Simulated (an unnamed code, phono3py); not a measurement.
## MgO (Periclase, Fm-3m): solver, mesh and scattering choices in phono3py

Symmetry: Fm-3m, No. 225, cubic system. Conventional cell: a = 4.215 Å, b = 4.215 Å, c = 4.215 Å, α = 90.00°, β = 90.00°, γ = 90.00°. Nearest to Mg lie 6 O at 2.11 Å. O has 6 Mg at 2.11 Å nearest. Farther neighbours and most contacts between anions are not listed.

```yaml
method: DFT PBEsol, scalar-relativistic, plane waves, PAW; PAW set soft_1; phono3py on the unnamed code's force constants (and 1 further level or step)
program: the unnamed code and phono3py 4.10.0
settings_of_one_run: third order supercell 3×3×3, 6×6×6 supercell, pair cutoff 3.13 Å, dipole term on, q-mesh of the transport sums 25×25×25, isotopes natural, solver RTA, delta function tetrahedron
notes: The database entry behind the starting cell differs from later determinations by our own check (about 0.1 % long). The last step of the mesh series (23 to 29) moves κ at 300 K by -0.4 %, while the coarsest mesh gives 104 % of the densest value. A measured thermal conductivity near room temperature is 60 W/m/K (arXiv:1611.05714); the calculated 59.1 W/m/K differs by -2 %. Part of this agreement may be a cancellation, since four-phonon scattering and the shift of frequencies with temperature are both left out.
kappa_at_300_k_rta_natural_isotopes_mesh_25x25x25: 52.9 W/m/K
kappa_at_300_k_rta_pure_mesh_25x25x25: 62.8 W/m/K
kappa_at_300_k_lbte_mesh_19x19x19: 59.1 W/m/K
kappa_at_300_k_with_coherences_mesh_25x25x25: 53.0 W/m/K
kappa_at_300_k_no_dipole_term_mesh_25x25x25: 53.6 W/m/K
```

On these constants κ of MgO (Periclase) at 300 K is 52.9 W/(m K) in the base run, by relaxation time; smearing and coherences move that between 52.9 and 53.7. The full solution gives 59.1 W/(m K) (phono3py, mesh 19×19×19). On the same constants and mesh the unnamed code's figure, which includes its coherence part, and phono3py's, which doesn't, differ by up to 1.6 %; with phono3py's own coherence part added, which is defined differently, the largest difference is 0.082 %.

Measured cost of this study's runs, whether or not they are used above (PBEsol, MgO, 2 atoms in the unit cell, third-order supercell 3×3×3), on shared hosts:

| program | run | k-mesh | cutoff | q-mesh | supercell | dense mesh | hardware | runs | wall time |
| --- | --- | --- | --- | --- | --- | --- | --- | --- | --- |
| phono3py | three-phonon scattering from given force constants | – | – | – | 6×6×6 | 25×25×25 | 8 threads of AMD EPYC 7R43 (Zen 3) | 8 | 2.3 to 2.8 min each |
| phono3py | three-phonon scattering from given force constants (altered settings) | – | – | – | 6×6×6 | 5×5×5 | 8 threads of AMD EPYC 7R43 (Zen 3) | 1 | 5.6 s |
| phono3py | three-phonon scattering from given force constants (altered settings) | – | – | – | 6×6×6 | 9×9×9 | 8 threads of AMD EPYC 7R43 (Zen 3) | 1 | 6.3 s |
| phono3py | three-phonon scattering from given force constants (altered settings) | – | – | – | 6×6×6 | 13×13×13 | 8 threads of AMD EPYC 7R43 (Zen 3) | 1 | 9.2 s |
| phono3py | three-phonon scattering from given force constants | – | – | – | 6×6×6 | 17×17×17 | 8 threads of AMD EPYC 7R43 (Zen 3) | 1 | 23 s |
| phono3py | three-phonon scattering from given force constants | – | – | – | 6×6×6 | 23×23×23 | 8 threads of AMD EPYC 7R43 (Zen 3) | 1 | 97 s |
| phono3py | three-phonon scattering from given force constants | – | – | – | 6×6×6 | 29×29×29 | 8 threads of AMD EPYC 7R43 (Zen 3) | 2 | 6.1 s to 6 min each |
| phono3py | three-phonon scattering from given force constants | – | – | – | 6×6×6 | 19×19×19 | 8 threads of AMD EPYC 7R43 (Zen 3) | 1 | 4.6 min |
| phono3py | three-phonon scattering from given force constants (altered settings) | – | – | – | 6×6×6 | 25×25×25 | 8 threads of AMD EPYC 7R43 (Zen 3) | 2 | 2.4 min each |
| phono3py | three-phonon scattering from given force constants (altered settings) | – | – | – | 6×6×6 | – | 8 threads of AMD EPYC 7R43 (Zen 3) | 1 | 7.6 s |
| unnamed code | finite-displacement phonons and thermal conductivity | 12×12×12 | 420 eV | 6×6×6 | – | 25×25×25 | 1 × NVIDIA GB200 (shared by up to 2 runs) with 18 threads of Arm Neoverse V2 | 1 | 4.4 min |

Each time is that of one step. Some steps read the files of earlier runs, which need not all be listed here.

[Logs are printed without paths, hosts, clocks, repeated set-up lines and the standing remarks that a program may print on its own settings, such as how far it seeks lower states.]

[Hosts, paths, dates, database ids (printed as entryN), source tags and the programs' standing remarks are cut or masked in the printed files.]

[A step with changed settings may run another functional than the one named; its input shows which.]
